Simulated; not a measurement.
**GeRh (Pnma): electron–phonon coupling and resistivity**

The plan: relax GeRh (Pnma), check its phonons, and, if the lattice is stable, compute its Eliashberg function and ρ(T).

Method: DFT PBEsol, scalar-relativistic, plane waves, PAW; PAW set soft_1.

**What experiment says.**

“Strong Electron-Phonon Coupling Superconductivity Induced by a Low-lying Phonon in IrGe” (2018, arxiv:1803.07238) reports for RhGe, by low-temperature specific heat fit below 6 K (polycrystalline, solid-state reaction): Sommerfeld coefficient γ (normal-state electronic coefficient, per mol formula unit) 3.55 mJ/(mol K²).

## (1) The structure

Symmetry: Pnma, No. 62, orthorhombic system. Conventional cell: a = 5.700 Å, b = 3.250 Å, c = 6.480 Å, α = 90.00°, β = 90.00°, γ = 90.00°. Ge has 6 Rh at 2.49 to 2.57 Å nearest. Rh has 6 Ge at 2.49 to 2.57 Å nearest. Farther neighbours are not listed.

## (2) Relaxing cell and atoms

The structure is brought to rest under this functional.

The input, input.yaml:

```yaml
crystal:
  lattice:
    - [5.7, 0.0, 0.0]
    - [0.0, 3.25, 0.0]
    - [0.0, 0.0, 6.48]
  atoms:
    - { symbol: Ge, position: [0.809, 0.75, 0.564] }
    - { symbol: Ge, position: [0.191, 0.25, 0.436] }
    - { symbol: Ge, position: [0.691, 0.25, 0.064] }
    - { symbol: Ge, position: [0.309, 0.75, 0.936] }
    - { symbol: Rh, position: [0.993, 0.75, 0.202] }
    - { symbol: Rh, position: [0.007, 0.25, 0.798] }
    - { symbol: Rh, position: [0.507, 0.25, 0.702] }
    - { symbol: Rh, position: [0.493, 0.75, 0.298] }
kpoints:
  mp_grid: { grid: [6, 8, 4] }
hamiltonian:
  xc: pbesol
  pseudopotentials: { kind: paw, paw: { folder: soft_1 }, xc_functional: pbe }
scf:
  occupations: { method: gaussian, width: 0.1 }
output:
  forces: true
  stress: true
  eigenvalues: true
relax:
  adjacent_minimum: "off"
  f_tol: 0.005
  max_steps: 80
  cell: { stress_tol: 0.05 }
```

Run with:

```console
$ dft run input.yaml --threads 16 --pin off --max-ram 92160MiB --backend cuda --events-out ev --progress --plain --runs-dir out --max-vram 78GiB
```

Numbers of over 12 decimals in the logs are rounded to 6 here.

The program printed:

```text
Engine: dft, aarch64-unknown-linux-gnu
Pseudopotentials: kind: paw
Pseudopotential: Ge, paw, valence charge 14, recommended cutoff 420 eV (normal), soft_1/Ge.paw
Pseudopotential: Rh, paw, valence charge 17, recommended cutoff 420 eV (normal), soft_1/Rh.paw
Functional definition: PBEsol
  exchange = pbesol_x
  correlation = pbesol_c
[...]
Crystal: 8 atoms, lattice volume = 120.042 Å³
Basis set: ecut = 420 eV, 2353 PW (Γ), exchange–correlation on 80×48×90 points (8 copies of the dense FFT grid, shifted against one another)
Bands: 75, of which v1, the nominal top of the filled ones, is band 62 counted from 1 (61 counted from 0)
Symmetry: 8 space group operations
Space group: Pnma (ITA 62), of the structure as read, at distance tolerance 4.9e-5 Å
k-points: 60 of 192
Non-local potential: Ge, projectors of the file, l = 0: 2, l = 1: 2, l = 2: 3, l = 3: 1
Non-local potential: Rh, projectors of the file, l = 0: 3, l = 1: 2, l = 2: 2, l = 3: 1
PAW form: soft (Blöchl's): semilocal exchange-correlation on the pseudo side does not see the compensation charge
PAW frozen core: Ge, regenerated for the run's functional, and the local potential with it (the file was generated under x = pbe(κ = 0.804, μ = 0.219515), c = pbe(β = 0.066725))
PAW frozen core: Rh, regenerated for the run's functional, and the local potential with it (the file was generated under x = pbe(κ = 0.804, μ = 0.219515), c = pbe(β = 0.066725))
PAW one-centre angular grid: Ge, 590 points (default); XC on 64 Gauss nodes
PAW one-centre angular grid: Rh, 590 points (default); XC on 64 Gauss nodes
Initial density: superposition of atomic densities (chi_scale 0.1, normalization cell, long waves kept (reshape's long-wave potential 0.00 eV rms))
Initial wavefunctions: pseudopotential atomic-orbital guess
[...]
Functional: x = pbesol(κ = 0.804, μ = 0.123457), c = pbesol(β = 0.046)
SCF iter   1: F=—  HF=-42377.751664 eV  |F-HF|=—  |Δ(HF+E_count)|=         —  Δρ=1.18e-1  dr2=2.02e1  ethr=3.10e-3  ⟨swp⟩=5.1  Hψ=14389  notcnv=0  defer=1
preconditioner: auto → Kerker (q_TF=auto, 2.743 Å⁻¹)  [metal: Δε(μ)=0.004 eV  Ē_g=17.432 eV  σ=0.100 eV  W_gap=0.02  n_scr=42 (ndim 8)  ℏωp=32.5 eV  f_vac=0.000  D(μ)=6.22/eV (n_scr^D=60)]
SCF iter   2: F=—  HF=-42374.658580 eV  |F-HF|=—  |Δ(HF+E_count)|=    3.09e0  Δρ=5.46e-2  dr2=4.48e0  ethr=3.10e-3  ⟨swp⟩=2.0  Hψ=6789  notcnv=0  defer=300
[...]
SCF iter   9: F=-42373.859020 eV  HF=-42373.859020 eV  |F-HF|=4.52e-9  |Δ(HF+E_count)|=   6.50e-8  Δρ=4.74e-6  dr2=2.36e-8  ethr=8.06e-11  ⟨swp⟩=9.5  Hψ=17352  notcnv=0
SCF 1 converged in 9 iterations: F = -42373.859020 eV  dr2 = 2.36e-8
  greatest PAW one-centre occupation: 0.999 electrons in one spin orbital (limit 2), on the Rh atom at site 7 (counted from 0), in its partial waves of l = 0
relax step   1: F+E_penalty+E_count = -42373.85901953 eV  Δ(F+E_penalty+E_count) = +0.000e0 eV  max|allowed force component| = 1.006e-1 eV/Å  Δτ_max = 0.0000 Å  P = -2.445 GPa  Ω = 120.042 Å³  (9 SCF iters, dr2 threshold 1.00e-7 eV, accepted)
[...]
Crystal: 8 atoms, lattice volume = 118.279 Å³
Basis set: ecut = 420 eV, 2313 PW (Γ), exchange–correlation on 80×48×90 points (8 copies of the dense FFT grid, shifted against one another)
[...]
iter 1 solved again at ethr=5.06e-6 eV; its pass at ethr=3.10e-3 eV (dr2=6.28e-3 eV) is discarded
SCF iter   1: F=—  HF=-42373.885599 eV  |F-HF|=—  |Δ(HF+E_count)|=         —  Δρ=2.41e-3  dr2=3.99e-3  ethr=5.06e-6  ⟨swp⟩=2.0  Hψ=19349  notcnv=0
preconditioner: auto → Kerker (q_TF=auto, 2.750 Å⁻¹)  [metal: Δε(μ)=0.032 eV  Ē_g=17.275 eV  σ=0.100 eV  W_gap=0.18  n_scr=42 (ndim 8)  ℏωp=32.7 eV  f_vac=0.000  D(μ)=4.34/eV (n_scr^D=38)]
SCF iter   2: F=—  HF=-42373.885694 eV  |F-HF|=—  |Δ(HF+E_count)|=   9.45e-5  Δρ=1.33e-3  dr2=1.16e-3  ethr=3.22e-6  ⟨swp⟩=1.0  Hψ=4500  notcnv=0
[...]
SCF iter   6: F=-42373.885410 eV  HF=-42373.885410 eV  |F-HF|=2.48e-8  |Δ(HF+E_count)|=   2.68e-7  Δρ=9.01e-6  dr2=1.03e-7  ethr=6.45e-10  ⟨swp⟩=5.9  Hψ=22050  notcnv=0
SCF 2 converged in 6 iterations: F = -42373.885410 eV  dr2 = 1.03e-7
relax step   2: F+E_penalty+E_count = -42373.88541045 eV  Δ(F+E_penalty+E_count) = -2.639e-2 eV  max|allowed force component| = 3.340e-2 eV/Å  Δτ_max = 0.0063 Å  P = +0.823 GPa  Ω = 118.279 Å³  energy of the carried Pulay correction = +1.023e-3 eV  (6 SCF iters, dr2 threshold 8.00e-7 eV, accepted)
[...]
relax step   3: F+E_penalty+E_count = -42373.89133782 eV  Δ(F+E_penalty+E_count) = -5.927e-3 eV  max|allowed force component| = 3.349e-2 eV/Å  Δτ_max = 0.0104 Å  P = +0.244 GPa  Ω = 118.867 Å³  energy of the carried Pulay correction = +6.800e-4 eV  (6 SCF iters, dr2 threshold 8.00e-7 eV, accepted)
[...]
relax step   4: F+E_penalty+E_count = -42373.89193048 eV  Δ(F+E_penalty+E_count) = -5.927e-4 eV  max|allowed force component| = 2.926e-2 eV/Å  Δτ_max = 0.0149 Å  P = +0.051 GPa  Ω = 119.139 Å³  energy of the carried Pulay correction = +5.221e-4 eV  (6 SCF iters, dr2 threshold 2.89e-7 eV, accepted)
[...]
relax step   5: F+E_penalty+E_count = -42373.89235205 eV  Δ(F+E_penalty+E_count) = -4.216e-4 eV  max|allowed force component| = 1.864e-2 eV/Å  Δτ_max = 0.0059 Å  P = +0.042 GPa  Ω = 119.134 Å³  energy of the carried Pulay correction = +5.249e-4 eV  (6 SCF iters, dr2 threshold 5.35e-8 eV, accepted)
[...]
relax step   6: F+E_penalty+E_count = -42373.89240647 eV  Δ(F+E_penalty+E_count) = -5.442e-5 eV  max|allowed force component| = 2.895e-3 eV/Å  Δτ_max = 0.0017 Å  P = -0.005 GPa  Ω = 119.142 Å³  energy of the carried Pulay correction = +5.205e-4 eV  (6 SCF iters, dr2 threshold 2.17e-8 eV, accepted)
[...]
relax step   7: F+E_penalty+E_count = -42373.89192281 eV  Δ(F+E_penalty+E_count) = +4.837e-4 eV  max|allowed force component| = 2.938e-3 eV/Å  Δτ_max = 0.0000 Å  P = -0.003 GPa  Ω = 119.142 Å³  stress off target by 9.78e-3 GPa  SCF on the basis re-selected at this cell (its energy is not comparable with the rows above)  (6 SCF iters)
[...]
--- Forces (eV/Å), atoms counted from 1 ---
  atom   1  Ge    -0.00293817     0.00000000     0.00231327
  atom   2  Ge     0.00293817     0.00000000    -0.00231327
  atom   3  Ge     0.00293817     0.00000000     0.00231327
  atom   4  Ge    -0.00293817     0.00000000    -0.00231327
  atom   5  Rh    -0.00230666     0.00000000     0.00166121
  atom   6  Rh     0.00230666     0.00000000    -0.00166121
  atom   7  Rh     0.00230666     0.00000000     0.00166121
  atom   8  Rh    -0.00230666     0.00000000    -0.00166121
  max |Σ_I F_I| component: 4.34e-18 eV/Å
--- Stress (GPa, compression-positive) ---
        0.001972       0.000000       0.000000
        0.000000      -0.000403       0.000000
        0.000000       0.000000      -0.009779
  P = ⅓ Tr σ = -0.0027 GPa (-0.027 kbar)
--- Band table (eV; the first three rows and the last of 60) ---
  k-point 0: bands = [... 58 lower, 15.7514, 15.9243]
  k-point 1: bands = [... 58 lower, 15.8658, 15.9879]
  k-point 2: bands = [... 58 lower, 15.9109, 15.9109]
  k-point 59: bands = [... 58 lower, 15.7322, 15.7322]
--- Relaxed structure (6 steps of the walk, 6 accepted, 1 SCFs on fresh bases) ---
  F+E_penalty+E_count = -42373.89192281 eV   max|allowed force component| = 2.938e-3 eV/Å   (the final SCF, on the basis selected at the relaxed cell)
  cell:  # Å, volume = 119.1417 Å³
    - [5.633142, 0.0, 0.0]
    - [0.0, 3.321963, 0.0]
    - [0.0, 0.0, 6.366759]
  atoms:
    - { symbol: Ge, position: [0.808123, 0.750000, 0.567271] }
    - { symbol: Ge, position: [0.191877, 0.25, 0.432729] }
    - { symbol: Ge, position: [0.691877, 0.25, 0.067271] }
    - { symbol: Ge, position: [0.308123, 0.750000, 0.932729] }
    - { symbol: Rh, position: [0.993996, 0.750000, 0.201988] }
    - { symbol: Rh, position: [0.00600395, 0.25, 0.798012] }
    - { symbol: Rh, position: [0.506004, 0.25, 0.701988] }
    - { symbol: Rh, position: [0.493996, 0.750000, 0.298012] }
```

Wall time 7.1 s (1 × NVIDIA GB200 with 16 threads of Arm Neoverse V2, shared host); peak memory 1.2 GiB.

The steps of the relaxation:

```
step  energy less that of the first step (eV)  largest force component (eV/Å)  pressure (GPa)  volume (Å³)
   1                                   0.0000                          0.1006           -2.45       120.04
   2                                  -0.0264                          0.0334            0.82       118.28
   3                                  -0.0323                          0.0335            0.24       118.87
   4                                  -0.0329                          0.0293            0.05       119.14
   5                                  -0.0333                          0.0186            0.04       119.13
   6                                  -0.0334                          0.0029            0.00       119.14
   7                                  -0.0329                          0.0029            0.00       119.14
```

The log counts 1 steps on a newly chosen plane-wave basis, not all of them marked here; energy and pressure can jump at such steps.

The run keeps the 8 symmetry operations that it works with, so distortions that break them were not tested.

```
conventional cell, symmetrised  before  after  change
                         a (Å)   5.700  5.633  -1.2 %
                         b (Å)   3.250  3.322  +2.2 %
                         c (Å)   6.480  6.367  -1.7 %
              volume (Å³/atom)   15.01  14.89  -0.7 %
```

The atoms that moved most (Å, as changes of fractional coordinates times the final cell):

```
atom      dx     dy      dz  length
 Ge3   0.005  0.000   0.021   0.021
 Ge2   0.005  0.000  -0.021   0.021
 Ge4  -0.005  0.000  -0.021   0.021
 Ge1  -0.005  0.000   0.021   0.021
 Rh8   0.006  0.000   0.000   0.006
 Rh7  -0.006  0.000   0.000   0.006
 Rh6  -0.006  0.000   0.000   0.006
 Rh5   0.006  0.000   0.000   0.006
```

Final coordinates:

```cif
data_structure
_symmetry_space_group_name_H-M 'P 1'
_symmetry_Int_Tables_number 1
_cell_length_a 5.6331
_cell_length_b 3.3220
_cell_length_c 6.3668
_cell_angle_alpha 90.000
_cell_angle_beta 90.000
_cell_angle_gamma 90.000
_cell_volume 119.14
loop_
_atom_site_label
_atom_site_type_symbol
_atom_site_fract_x
_atom_site_fract_y
_atom_site_fract_z
_atom_site_occupancy
Ge1 Ge 0.80812 0.75000 0.56727 1
Ge2 Ge 0.19188 0.25000 0.43273 1
Ge3 Ge 0.69188 0.25000 0.06727 1
Ge4 Ge 0.30812 0.75000 0.93273 1
Rh5 Rh 0.99400 0.75000 0.20199 1
Rh6 Rh 0.00600 0.25000 0.79801 1
Rh7 Rh 0.50600 0.25000 0.70199 1
Rh8 Rh 0.49400 0.75000 0.29801 1
```

This step gave:

```
pressure          : -0.002737 GPa
volume per atom   : 14.89 Å³/atom
metallic on mesh  : yes
gap on the k-mesh : 0 eV
```

The largest force is now 0.0029 eV/Å and the largest stress component 0.0098 GPa.

## (3) Relaxing tightly for phonons

Residual forces and stress shift phonon frequencies, so the cell is relaxed again, with tight thresholds and the mesh and smearing of this input.

The input, input.yaml:

```yaml
crystal:
  lattice:
    - [5.6331417315, 0.0, 0.0]
    - [0.0, 3.32196299, 0.0]
    - [0.0, 0.0, 6.366759447]
  atoms:
    - { symbol: Ge, position: [0.8081230309, 0.75, 0.5672713679] }
    - { symbol: Ge, position: [0.1918769691, 0.25, 0.4327286321] }
    - { symbol: Ge, position: [0.6918769691, 0.25, 0.0672713679] }
    - { symbol: Ge, position: [0.3081230309, 0.75, 0.9327286321] }
    - { symbol: Rh, position: [0.9939960524, 0.75, 0.2019876722] }
    - { symbol: Rh, position: [0.0060039476, 0.25, 0.7980123278] }
    - { symbol: Rh, position: [0.5060039476, 0.25, 0.7019876722] }
    - { symbol: Rh, position: [0.4939960524, 0.75, 0.2980123278] }
kpoints:
  mp_grid: { grid: [6, 8, 4] }
hamiltonian:
  xc: pbesol
  pseudopotentials: { kind: paw, paw: { folder: soft_1 }, xc_functional: pbe }
scf:
  occupations: { method: methfessel_paxton, width: 0.2 }
output:
  forces: true
  stress: true
  eigenvalues: true
relax:
  adjacent_minimum: "off"
  f_tol: 0.001
  max_steps: 60
  cell: { stress_tol: 0.01 }
```

The program printed:

```text
[the first part of the log is left out]
  atom   2  Ge     0.00000613     0.00000000     0.00000547
  atom   3  Ge     0.00000613    -0.00000000    -0.00000547
  atom   4  Ge    -0.00000613     0.00000000     0.00000547
  atom   5  Rh     0.00010733    -0.00000000    -0.00011118
  atom   6  Rh    -0.00010733     0.00000000     0.00011118
  atom   7  Rh    -0.00010733    -0.00000000    -0.00011118
  atom   8  Rh     0.00010733     0.00000000     0.00011118
  max |Σ_I F_I| component: 8.67e-19 eV/Å
--- Stress (GPa, compression-positive) ---
[...]
cell:  # Å, volume = 119.1733 Å³
    - [5.630578, 0, 0]
    - [0, 3.326588, 0]
    - [0, 0, 6.362490]
  atoms:
    - { symbol: Ge, position: [0.808030, 0.75, 0.567545] }
    - { symbol: Ge, position: [0.191970, 0.250000, 0.432455] }
    - { symbol: Ge, position: [0.691970, 0.250000, 0.067545] }
    - { symbol: Ge, position: [0.308030, 0.75, 0.932455] }
    - { symbol: Rh, position: [0.993919, 0.75, 0.202164] }
    - { symbol: Rh, position: [0.00608129, 0.250000, 0.797836] }
    - { symbol: Rh, position: [0.506081, 0.250000, 0.702164] }
    - { symbol: Rh, position: [0.493919, 0.75, 0.297836] }
[key lines of the parts left out:]
P = ⅓ Tr σ = -0.0031 GPa (-0.031 kbar)
```

Elapsed: 5.1 s, on 1 × NVIDIA GB200 with 16 threads; peak memory 1.2 GiB.

The steps of the relaxation:

```
step  energy less that of the first step (eV)  largest force component (eV/Å)  pressure (GPa)  volume (Å³)
   1                                   0.0000                          0.0105           -0.02       119.14
   2                                  -0.0001                          0.0030           -0.01       119.16
   3                                  -0.0001                          0.0009            0.00       119.17
   4                                  -0.0001                          0.0001            0.00       119.17
   5                                  -0.0001                          0.0001            0.00       119.17
```

The log counts 1 steps on a newly chosen plane-wave basis, not all of them marked here; energy and pressure can jump at such steps.

```
conventional cell, symmetrised  before  after  change
                         a (Å)   5.633  5.631  -0.0 %
                         b (Å)   3.322  3.327  +0.1 %
                         c (Å)   6.367  6.362  -0.1 %
              volume (Å³/atom)   14.89  14.90  +0.0 %
```

Final coordinates:

```cif
data_structure
_symmetry_space_group_name_H-M 'P 1'
_symmetry_Int_Tables_number 1
_cell_length_a 5.6306
_cell_length_b 3.3266
_cell_length_c 6.3625
_cell_angle_alpha 90.000
_cell_angle_beta 90.000
_cell_angle_gamma 90.000
_cell_volume 119.17
loop_
_atom_site_label
_atom_site_type_symbol
_atom_site_fract_x
_atom_site_fract_y
_atom_site_fract_z
_atom_site_occupancy
Ge1 Ge 0.80803 0.75000 0.56754 1
Ge2 Ge 0.19197 0.25000 0.43246 1
Ge3 Ge 0.69197 0.25000 0.06754 1
Ge4 Ge 0.30803 0.75000 0.93246 1
Rh5 Rh 0.99392 0.75000 0.20216 1
Rh6 Rh 0.00608 0.25000 0.79784 1
Rh7 Rh 0.50608 0.25000 0.70216 1
Rh8 Rh 0.49392 0.75000 0.29784 1
```

This step gave:

| Quantity | Value |
| --- | --- |
| pressure | -0.003142 GPa |
| volume per atom | 14.90 Å³/atom |

The largest force is now 1.1e-4 eV/Å and the largest stress component 0.0082 GPa, small enough for phonons.

[end of part 1 of 3]

[Logs are printed without paths, hosts, clocks, repeated set-up lines and the standing remarks that a program may print on its own settings, such as how far it seeks lower states.]

[Hosts, paths, dates, database ids (printed as entryN), source tags and the programs' standing remarks are cut or masked in the printed files.]
